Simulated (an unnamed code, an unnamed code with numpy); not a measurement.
# NaLaS2: doping and the phonons, part 2 of 2

Wanted: phonon shifts of NaLaS2 against carrier density. The cell was relaxed beforehand at this level; its volume lies 6.4 % under that of the starting entry.

unnamed code; DFT LDA, scalar-relativistic, plane waves, PAW.

So far. Step 2 (Tight relaxation): Little changed from the start: no atom moved by 0.005 Å and no cell edge by 0.1 %. The relaxed cell has a = 4.152, c = 19.159 Å (conventional setting).

### 7. Self-consistent run, charge -0.04 e/cell

Input file input.yaml:

```yaml
crystal:
  lattice:
    - [2.0762068306, 1.1986985725, 6.3862720094]
    - [-2.0762068306, 1.1986985725, 6.3862720094]
    - [0.0, -2.397397145, 6.3862720094]
  atoms:
    - { symbol: Na, position: [0.5, 0.5, 0.5] }
    - { symbol: La, position: [1.0, 0.0, 0.0] }
    - { symbol: S, position: [0.7464503109, 0.7464503109, 0.7464503109] }
    - { symbol: S, position: [0.2535496891, 0.2535496891, 0.2535496891] }
total_charge: -0.04
kpoints:
  mp_grid: { grid: [9, 9, 9] }
hamiltonian:
  xc: lda
scf:
  occupations: { method: fermi_dirac, width: 0.05 }
  n_extra_bands: 10
output:
  forces: true
  stress: true
  eigenvalues: true
  populations: true
```

On the command line:

```
dft run input.yaml --threads 4 --pin off --max-ram 8192MiB --backend cpu --events-out ev --progress --plain --runs-dir out
```

Numbers of over 12 decimals in the logs are rounded to 6 here.

The log of the run:

```text
[...]
Crystal: 4 atoms, lattice volume = 95.363 Å³
Basis set: ecut = 420 eV, 1833 PW (Γ), FFT grids on a1−a3, a2−a3, a3
Bands: 27, of which v1, the nominal top of the filled ones, is band 16 counted from 1 (15 counted from 0)
Symmetry: 12 space group operations
[...]
k-points: 85 of 729
[...]
k-point 2: bands = [... 12 lower, 4.2707, 4.5122, 5.4485, 5.6175, 8.9065, 9.4964, 9.5605, 9.7538, ... 7 higher]
  k-point 84: bands = [... 12 lower, 4.2828, 4.9060, 5.2258, 5.4137, 9.0042, 9.5196, 9.5661, 9.6989, ... 7 higher]
--- Löwdin populations: 4 sites ---
  site symbol       q [e]
     0     Na      8.3528
     1     La     10.6154
     2      S      6.4938
     3      S      6.4938
  spilling = 0.002627 (of n_electrons = 32.040000)
[key lines of the parts left out:]
SCF converged after 7 iterations
Free energy (F): -9288.953334 eV
Fermi energy:    8.209637 eV
P = ⅓ Tr σ = -0.3321 GPa (-3.321 kbar)
```

Run time: 2.9 s. Hardware: 4 threads of Arm Neoverse V2, shared host; peak memory 0.57 GiB; 10 s of CPU time.

### 8. Phonons, charge -0.04 e/cell

Edit input.yaml of step 7 so:

```diff
@@ -19,5 +19,4 @@
 output:
-  forces: true
-  stress: true
   eigenvalues: true
-  populations: true
+phonons:
+  method: dfpt
```

The log of the run:

```text
[...]
Crystal: 4 atoms, lattice volume = 95.363 Å³
Basis set: ecut = 420 eV, 1833 PW (Γ), exchange–correlation on 96×96×96 points (8 copies of the dense FFT grid, shifted against one another)
Bands: 27, of which v1, the nominal top of the filled ones, is band 16 counted from 1 (15 counted from 0)
Symmetry: 12 space group operations
k-points: 205 of 729 (irreducible under 2 space group operations, time reversal used)
[...]
k-point 1: bands = [... 12 lower, 4.1819, 5.2638, 5.5679, 5.7320, 9.0940, 9.4548, 9.6451, 9.7353, ... 7 higher]
  k-point 2: bands = [... 12 lower, 4.2706, 4.5121, 5.4484, 5.6175, 8.9064, 9.4963, 9.5604, 9.7537, ... 7 higher]
  k-point 204: bands = [... 12 lower, 4.2827, 4.9060, 5.2257, 5.4137, 9.0041, 9.5195, 9.5660, 9.6988, ... 7 higher]
[...]
ASR residual: 5.940e-5 → 0.000e0 eV/Å²; symmetrization residual: 1.560e-5 eV/Å²
  ASR residual per site (eV/Å²): 5.38e-5 5.94e-5 2.73e-5 2.73e-5
[...]
[key lines of the parts left out:]
SCF converged after 11 iterations
Free energy (F): -9288.953339 eV
Fermi energy:    8.209581 eV
```

Run time: 81 s. Hardware: 4 threads; peak memory 1.9 GiB; 5.2 min of CPU time.

### 9. Ground state, charge 0 e/cell

Edit input.yaml of step 8 so:

```diff
@@ -10,3 +10,2 @@
     - { symbol: S, position: [0.2535496891, 0.2535496891, 0.2535496891] }
-total_charge: -0.04
 kpoints:
@@ -19,4 +18,5 @@
 output:
+  forces: true
+  stress: true
   eigenvalues: true
-phonons:
-  method: dfpt
+  populations: true
```

The log of the run:

```text
[...]
Crystal: 4 atoms, lattice volume = 95.363 Å³
Basis set: ecut = 420 eV, 1833 PW (Γ), FFT grids on a1−a3, a2−a3, a3
Bands: 26, of which v1, the nominal top of the filled ones, is band 16 counted from 1 (15 counted from 0)
Symmetry: 12 space group operations
[...]
k-points: 85 of 729
[...]
k-point 2: bands = [... 12 lower, 4.2743, 4.5180, 5.4528, 5.6232, 8.9038, 9.4863, 9.5504, 9.7397, ... 6 higher]
  k-point 84: bands = [... 12 lower, 4.2858, 4.9119, 5.2308, 5.4185, 9.0004, 9.5130, 9.5615, 9.6880, ... 6 higher]
--- Löwdin populations: 4 sites ---
  site symbol       q [e]
     0     Na      8.3509
     1     La     10.5881
     2      S      6.4900
     3      S      6.4900
  spilling = 0.002531 (of n_electrons = 32.000000)
[key lines of the parts left out:]
SCF converged after 6 iterations
Free energy (F): -9289.278482 eV
Fermi energy:    6.978794 eV
P = ⅓ Tr σ = -0.0036 GPa (-0.036 kbar)
```

Elapsed: 2.5 s, on 4 threads; peak memory 0.57 GiB; 9.3 s of CPU time.

At this level the gap is 2.38 eV on the k-mesh of the self-consistent run, which can miss the band edges.

### 10. Phonons, charge 0 e/cell

Edit input.yaml of step 9 so:

```diff
@@ -18,5 +18,4 @@
 output:
-  forces: true
-  stress: true
   eigenvalues: true
-  populations: true
+phonons:
+  method: dfpt
```

The log of the run:

```text
[...]
Crystal: 4 atoms, lattice volume = 95.363 Å³
Basis set: ecut = 420 eV, 1833 PW (Γ), exchange–correlation on 96×96×96 points (8 copies of the dense FFT grid, shifted against one another)
Bands: 26, of which v1, the nominal top of the filled ones, is band 16 counted from 1 (15 counted from 0)
Symmetry: 12 space group operations
k-points: 205 of 729 (irreducible under 2 space group operations, time reversal used)
[...]
k-point 1: bands = [... 12 lower, 4.1853, 5.2688, 5.5722, 5.7371, 9.0899, 9.4494, 9.6331, 9.7213, ... 6 higher]
  k-point 2: bands = [... 12 lower, 4.2743, 4.5179, 5.4528, 5.6231, 8.9037, 9.4862, 9.5503, 9.7397, ... 6 higher]
  k-point 204: bands = [... 12 lower, 4.2857, 4.9119, 5.2308, 5.4185, 9.0004, 9.5130, 9.5614, 9.6879, ... 6 higher]
[...]
ASR residual: 2.389e-5 → 0.000e0 eV/Å²; symmetrization residual: 1.102e-5 eV/Å²
  ASR residual per site (eV/Å²): 2.39e-5 1.12e-5 1.65e-5 1.65e-5
[...]
[key lines of the parts left out:]
SCF converged after 9 iterations
Free energy (F): -9289.278487 eV
Fermi energy:    6.978761 eV
```

It took 74 s on 4 threads; peak memory 1.9 GiB; 4.8 min of CPU time.

### 11. Self-consistent run, charge 0.04 e/cell

Edit input.yaml of step 10 so:

```diff
@@ -10,2 +10,3 @@
     - { symbol: S, position: [0.2535496891, 0.2535496891, 0.2535496891] }
+total_charge: 0.04
 kpoints:
@@ -18,4 +19,5 @@
 output:
+  forces: true
+  stress: true
   eigenvalues: true
-phonons:
-  method: dfpt
+  populations: true
```

The log of the run:

```text
[...]
Crystal: 4 atoms, lattice volume = 95.363 Å³
Basis set: ecut = 420 eV, 1833 PW (Γ), FFT grids on a1−a3, a2−a3, a3
Bands: 26, of which v1, the nominal top of the filled ones, is band 16 counted from 1 (15 counted from 0)
Symmetry: 12 space group operations
[...]
k-points: 85 of 729
[...]
k-point 2: bands = [... 12 lower, 4.2676, 4.5137, 5.4451, 5.6108, 8.9049, 9.4828, 9.5468, 9.7342, ... 6 higher]
  k-point 84: bands = [... 12 lower, 4.2786, 4.9033, 5.2240, 5.4107, 9.0020, 9.5130, 9.5617, 9.6844, ... 6 higher]
--- Löwdin populations: 4 sites ---
  site symbol       q [e]
     0     Na      8.3491
     1     La     10.5779
     2      S      6.4767
     3      S      6.4767
  spilling = 0.002489 (of n_electrons = 31.960000)
[key lines of the parts left out:]
SCF converged after 6 iterations
Free energy (F): -9289.512392 eV
Fermi energy:    5.787903 eV
P = ⅓ Tr σ = 0.2835 GPa (2.835 kbar)
```

Elapsed: 2.7 s, on 4 threads; peak memory 0.57 GiB; 9.4 s of CPU time.

### 12. Phonons, charge 0.04 e/cell

Edit input.yaml of step 11 so:

```diff
@@ -19,5 +19,4 @@
 output:
-  forces: true
-  stress: true
   eigenvalues: true
-  populations: true
+phonons:
+  method: dfpt
```

The log of the run:

```text
[...]
Crystal: 4 atoms, lattice volume = 95.363 Å³
Basis set: ecut = 420 eV, 1833 PW (Γ), exchange–correlation on 96×96×96 points (8 copies of the dense FFT grid, shifted against one another)
Bands: 26, of which v1, the nominal top of the filled ones, is band 16 counted from 1 (15 counted from 0)
Symmetry: 12 space group operations
k-points: 205 of 729 (irreducible under 2 space group operations, time reversal used)
[...]
k-point 1: bands = [... 12 lower, 4.1784, 5.2618, 5.5639, 5.7234, 9.0909, 9.4499, 9.6289, 9.7160, ... 6 higher]
  k-point 2: bands = [... 12 lower, 4.2676, 4.5137, 5.4450, 5.6108, 8.9049, 9.4828, 9.5468, 9.7342, ... 6 higher]
  k-point 204: bands = [... 12 lower, 4.2785, 4.9033, 5.2240, 5.4107, 9.0020, 9.5130, 9.5617, 9.6844, ... 6 higher]
[...]
ASR residual: 7.307e-5 → 0.000e0 eV/Å²; symmetrization residual: 1.060e-5 eV/Å²
  ASR residual per site (eV/Å²): 7.31e-5 1.07e-5 2.12e-5 2.12e-5
[...]
[key lines of the parts left out:]
SCF converged after 9 iterations
Free energy (F): -9289.512396 eV
Fermi energy:    5.787876 eV
```

Elapsed: 76 s, on 4 threads; peak memory 1.9 GiB.

### 13. Self-consistent run, charge 0.16 e/cell

Edit input.yaml of step 12 so:

```diff
@@ -10,3 +10,3 @@
     - { symbol: S, position: [0.2535496891, 0.2535496891, 0.2535496891] }
-total_charge: 0.04
+total_charge: 0.16
 kpoints:
@@ -19,4 +19,5 @@
 output:
+  forces: true
+  stress: true
   eigenvalues: true
-phonons:
-  method: dfpt
+  populations: true
```

The log of the run:

```text
[...]
Crystal: 4 atoms, lattice volume = 95.363 Å³
Basis set: ecut = 420 eV, 1833 PW (Γ), FFT grids on a1−a3, a2−a3, a3
Bands: 26, of which v1, the nominal top of the filled ones, is band 16 counted from 1 (15 counted from 0)
Symmetry: 12 space group operations
[...]
k-points: 85 of 729
[...]
k-point 2: bands = [... 12 lower, 4.2463, 4.4995, 5.4204, 5.5758, 8.9081, 9.4727, 9.5363, 9.7180, ... 6 higher]
  k-point 84: bands = [... 12 lower, 4.2560, 4.8782, 5.2023, 5.3860, 9.0065, 9.5125, 9.5617, 9.6745, ... 6 higher]
--- Löwdin populations: 4 sites ---
  site symbol       q [e]
     0     Na      8.3435
     1     La     10.5477
     2      S      6.4367
     3      S      6.4367
  spilling = 0.002366 (of n_electrons = 31.840000)
[key lines of the parts left out:]
SCF converged after 8 iterations
Free energy (F): -9290.198475 eV
Fermi energy:    5.663408 eV
P = ⅓ Tr σ = 1.1344 GPa (11.344 kbar)
```

Wall time 2.9 s (4 threads); peak memory 0.57 GiB.

### 14. Phonons, charge 0.16 e/cell

Edit input.yaml of step 13 so:

```diff
@@ -19,5 +19,4 @@
 output:
-  forces: true
-  stress: true
   eigenvalues: true
-  populations: true
+phonons:
+  method: dfpt
```

The log of the run:

```text
[...]
Crystal: 4 atoms, lattice volume = 95.363 Å³
Basis set: ecut = 420 eV, 1833 PW (Γ), exchange–correlation on 96×96×96 points (8 copies of the dense FFT grid, shifted against one another)
Bands: 26, of which v1, the nominal top of the filled ones, is band 16 counted from 1 (15 counted from 0)
Symmetry: 12 space group operations
k-points: 205 of 729 (irreducible under 2 space group operations, time reversal used)
[...]
k-point 1: bands = [... 12 lower, 4.1568, 5.2393, 5.5375, 5.6849, 9.0936, 9.4509, 9.6162, 9.7001, ... 6 higher]
  k-point 2: bands = [... 12 lower, 4.2463, 4.4995, 5.4204, 5.5758, 8.9081, 9.4726, 9.5362, 9.7179, ... 6 higher]
  k-point 204: bands = [... 12 lower, 4.2559, 4.8782, 5.2023, 5.3859, 9.0064, 9.5125, 9.5617, 9.6745, ... 6 higher]
[...]
ASR residual: 1.848e-5 → 0.000e0 eV/Å²; symmetrization residual: 1.042e-5 eV/Å²
  ASR residual per site (eV/Å²): 1.85e-5 1.36e-5 8.83e-6 8.83e-6
[...]
[key lines of the parts left out:]
SCF converged after 12 iterations
Free energy (F): -9290.198479 eV
Fermi energy:    5.663396 eV
```

The job ended after 77 s (4 threads; peak memory 1.9 GiB).

### 15. Self-consistent run, charge 0.4 e/cell

Edit input.yaml of step 14 so:

```diff
@@ -10,3 +10,3 @@
     - { symbol: S, position: [0.2535496891, 0.2535496891, 0.2535496891] }
-total_charge: 0.16
+total_charge: 0.4
 kpoints:
@@ -19,4 +19,5 @@
 output:
+  forces: true
+  stress: true
   eigenvalues: true
-phonons:
-  method: dfpt
+  populations: true
```

The log of the run:

```text
[...]
Crystal: 4 atoms, lattice volume = 95.363 Å³
Basis set: ecut = 420 eV, 1833 PW (Γ), FFT grids on a1−a3, a2−a3, a3
Bands: 26, of which v1, the nominal top of the filled ones, is band 16 counted from 1 (15 counted from 0)
Symmetry: 12 space group operations
[...]
k-points: 85 of 729
[...]
k-point 2: bands = [... 12 lower, 4.1999, 4.4671, 5.3667, 5.5109, 8.9130, 9.4520, 9.5145, 9.6851, ... 6 higher]
  k-point 84: bands = [... 12 lower, 4.2075, 4.8293, 5.1548, 5.3321, 9.0136, 9.5084, 9.5562, 9.6561, ... 6 higher]
--- Löwdin populations: 4 sites ---
  site symbol       q [e]
     0     Na      8.3325
     1     La     10.4880
     2      S      6.3560
     3      S      6.3560
  spilling = 0.002139 (of n_electrons = 31.600000)
[key lines of the parts left out:]
SCF converged after 8 iterations
Free energy (F): -9291.539427 eV
Fermi energy:    5.520131 eV
P = ⅓ Tr σ = 2.8061 GPa (28.061 kbar)
```

The job ended after 3.1 s (4 threads; peak memory 0.57 GiB; 11 s of CPU time).

### 16. Phonons, charge 0.4 e/cell

Edit input.yaml of step 15 so:

```diff
@@ -19,5 +19,4 @@
 output:
-  forces: true
-  stress: true
   eigenvalues: true
-  populations: true
+phonons:
+  method: dfpt
```

The log of the run:

```text
[...]
Crystal: 4 atoms, lattice volume = 95.363 Å³
Basis set: ecut = 420 eV, 1833 PW (Γ), exchange–correlation on 96×96×96 points (8 copies of the dense FFT grid, shifted against one another)
Bands: 26, of which v1, the nominal top of the filled ones, is band 16 counted from 1 (15 counted from 0)
Symmetry: 12 space group operations
k-points: 205 of 729 (irreducible under 2 space group operations, time reversal used)
[...]
k-point 1: bands = [... 12 lower, 4.1101, 5.1898, 5.4801, 5.6141, 9.0970, 9.4507, 9.5902, 9.6683, ... 6 higher]
  k-point 2: bands = [... 12 lower, 4.1998, 4.4670, 5.3666, 5.5108, 8.9129, 9.4518, 9.5143, 9.6849, ... 6 higher]
  k-point 204: bands = [... 12 lower, 4.2074, 4.8292, 5.1548, 5.3320, 9.0135, 9.5083, 9.5561, 9.6559, ... 6 higher]
[...]
ASR residual: 1.140e-5 → 0.000e0 eV/Å²; symmetrization residual: 1.174e-5 eV/Å²
  ASR residual per site (eV/Å²): 7.90e-6 1.14e-5 4.60e-6 4.60e-6
[...]
[key lines of the parts left out:]
SCF converged after 12 iterations
Free energy (F): -9291.539432 eV
Fermi energy:    5.520048 eV
```

It took 77 s on 4 threads; peak memory 1.9 GiB.

### 17. The series

This step: DFT LDA, scalar-relativistic, plane waves, PAW (unnamed code with numpy post-processing).

At the cell of the ground state; adiabatic phonons, no LO-TO term. Series, by row:

| cell charge x on a uniform background (positive: holes) (e/cell) | carriers (cm^-3) | pressure change (GPa) | gap between the band sets (eV) | Fermi level - valence top (eV) | largest force component (eV/Å) | highest Γ mode (cm⁻¹) | lowest optical Γ mode (cm⁻¹) | lowest mode off Γ (cm⁻¹) |
| --- | --- | --- | --- | --- | --- | --- | --- | --- |
| -0.4 | 4.19e21 | -3.019 | 2.391 | 2.893 | 0.3456 | 248.6 | 120.8 | - |
| -0.16 | 1.68e21 | -1.26 | 2.383 | 2.648 | 0.146 | 247.2 | 120.9 | - |
| -0.04 | 4.19e20 | -0.328 | 2.379 | 2.461 | 0.0389 | 245.8 | 120.6 | - |
| 0 | 0 | 0 | 2.378 | - | 1.00e-4 | 245.2 | 120.4 | - |
| 0.04 | 4.19e20 | 0.287 | 2.397 | 0.0481 | 0.0046 | 243.6 | 120.8 | - |
| 0.16 | 1.68e21 | 1.138 | 2.451 | -0.0385 | 0.0153 | 239.6 | 121.8 | - |
| 0.4 | 4.19e21 | 2.81 | 2.554 | -0.1113 | 0.0319 | 231.2 | 123.6 | - |

Table of frequency by cell charge x on a uniform background (positive: holes):

| cell charge x on a uniform background (positive: holes) (e/cell) | highest Γ mode (cm⁻¹) | lowest optical Γ mode (cm⁻¹) |
| --- | --- | --- |
| -0.400 | 249 | 121 |
| -0.160 | 247 | 121 |
| -0.040 | 246 | 121 |
| 0.000 | 245 | 120 |
| 0.040 | 244 | 121 |
| 0.160 | 240 | 122 |
| 0.400 | 231 | 124 |

### 18. Outcome

```
cell charge x on a uniform background (positive: holes) (e/cell), first and last : -0.4 and 0.4
pressure change (GPa), first and last                                            : -3.019 and 2.81
gap between the band sets (eV), first and last                                   : 2.391 and 2.554
Fermi level - valence top (eV), first and last                                   : 2.893 and -0.1113
largest force component (eV/Å), first and last                                   : 0.3456 and 0.0319
highest Γ mode (cm⁻¹), first and last                                            : 248.6 and 231.2
lowest optical Γ mode (cm⁻¹), first and last                                     : 120.8 and 123.6
```

In words: With electrons at 4.2e21 cm⁻³ the highest zone-centre frequency rises by 1.4 %. With holes at 4.2e21 cm⁻³ the highest zone-centre frequency falls by 5.7 %. The highest zone-centre frequency goes from 245 to 231 cm⁻¹ at the last point. Frequencies are ranked by size, not followed by pattern, so where modes cross a single mode can soften far more than these figures show. In the members of the series only the zone centre was solved for the phonons. The ions stay at the places of the neutral crystal. The added charge is neutralised by a uniform background, so no dopant atoms are present, and the pressure of such a cell depends on that convention. Spin–orbit coupling is left out, which can shift and split bands of the heavier elements.

[Launcher and loader lines and one remark on files are left out of these logs.]

[Logs are printed without paths, hosts, clocks, repeated set-up lines and the standing remarks that a program may print on its own settings, such as how far it seeks lower states.]

[Hosts, paths, dates, database ids (printed as entryN), source tags and the programs' standing remarks are cut or masked in the printed files.]
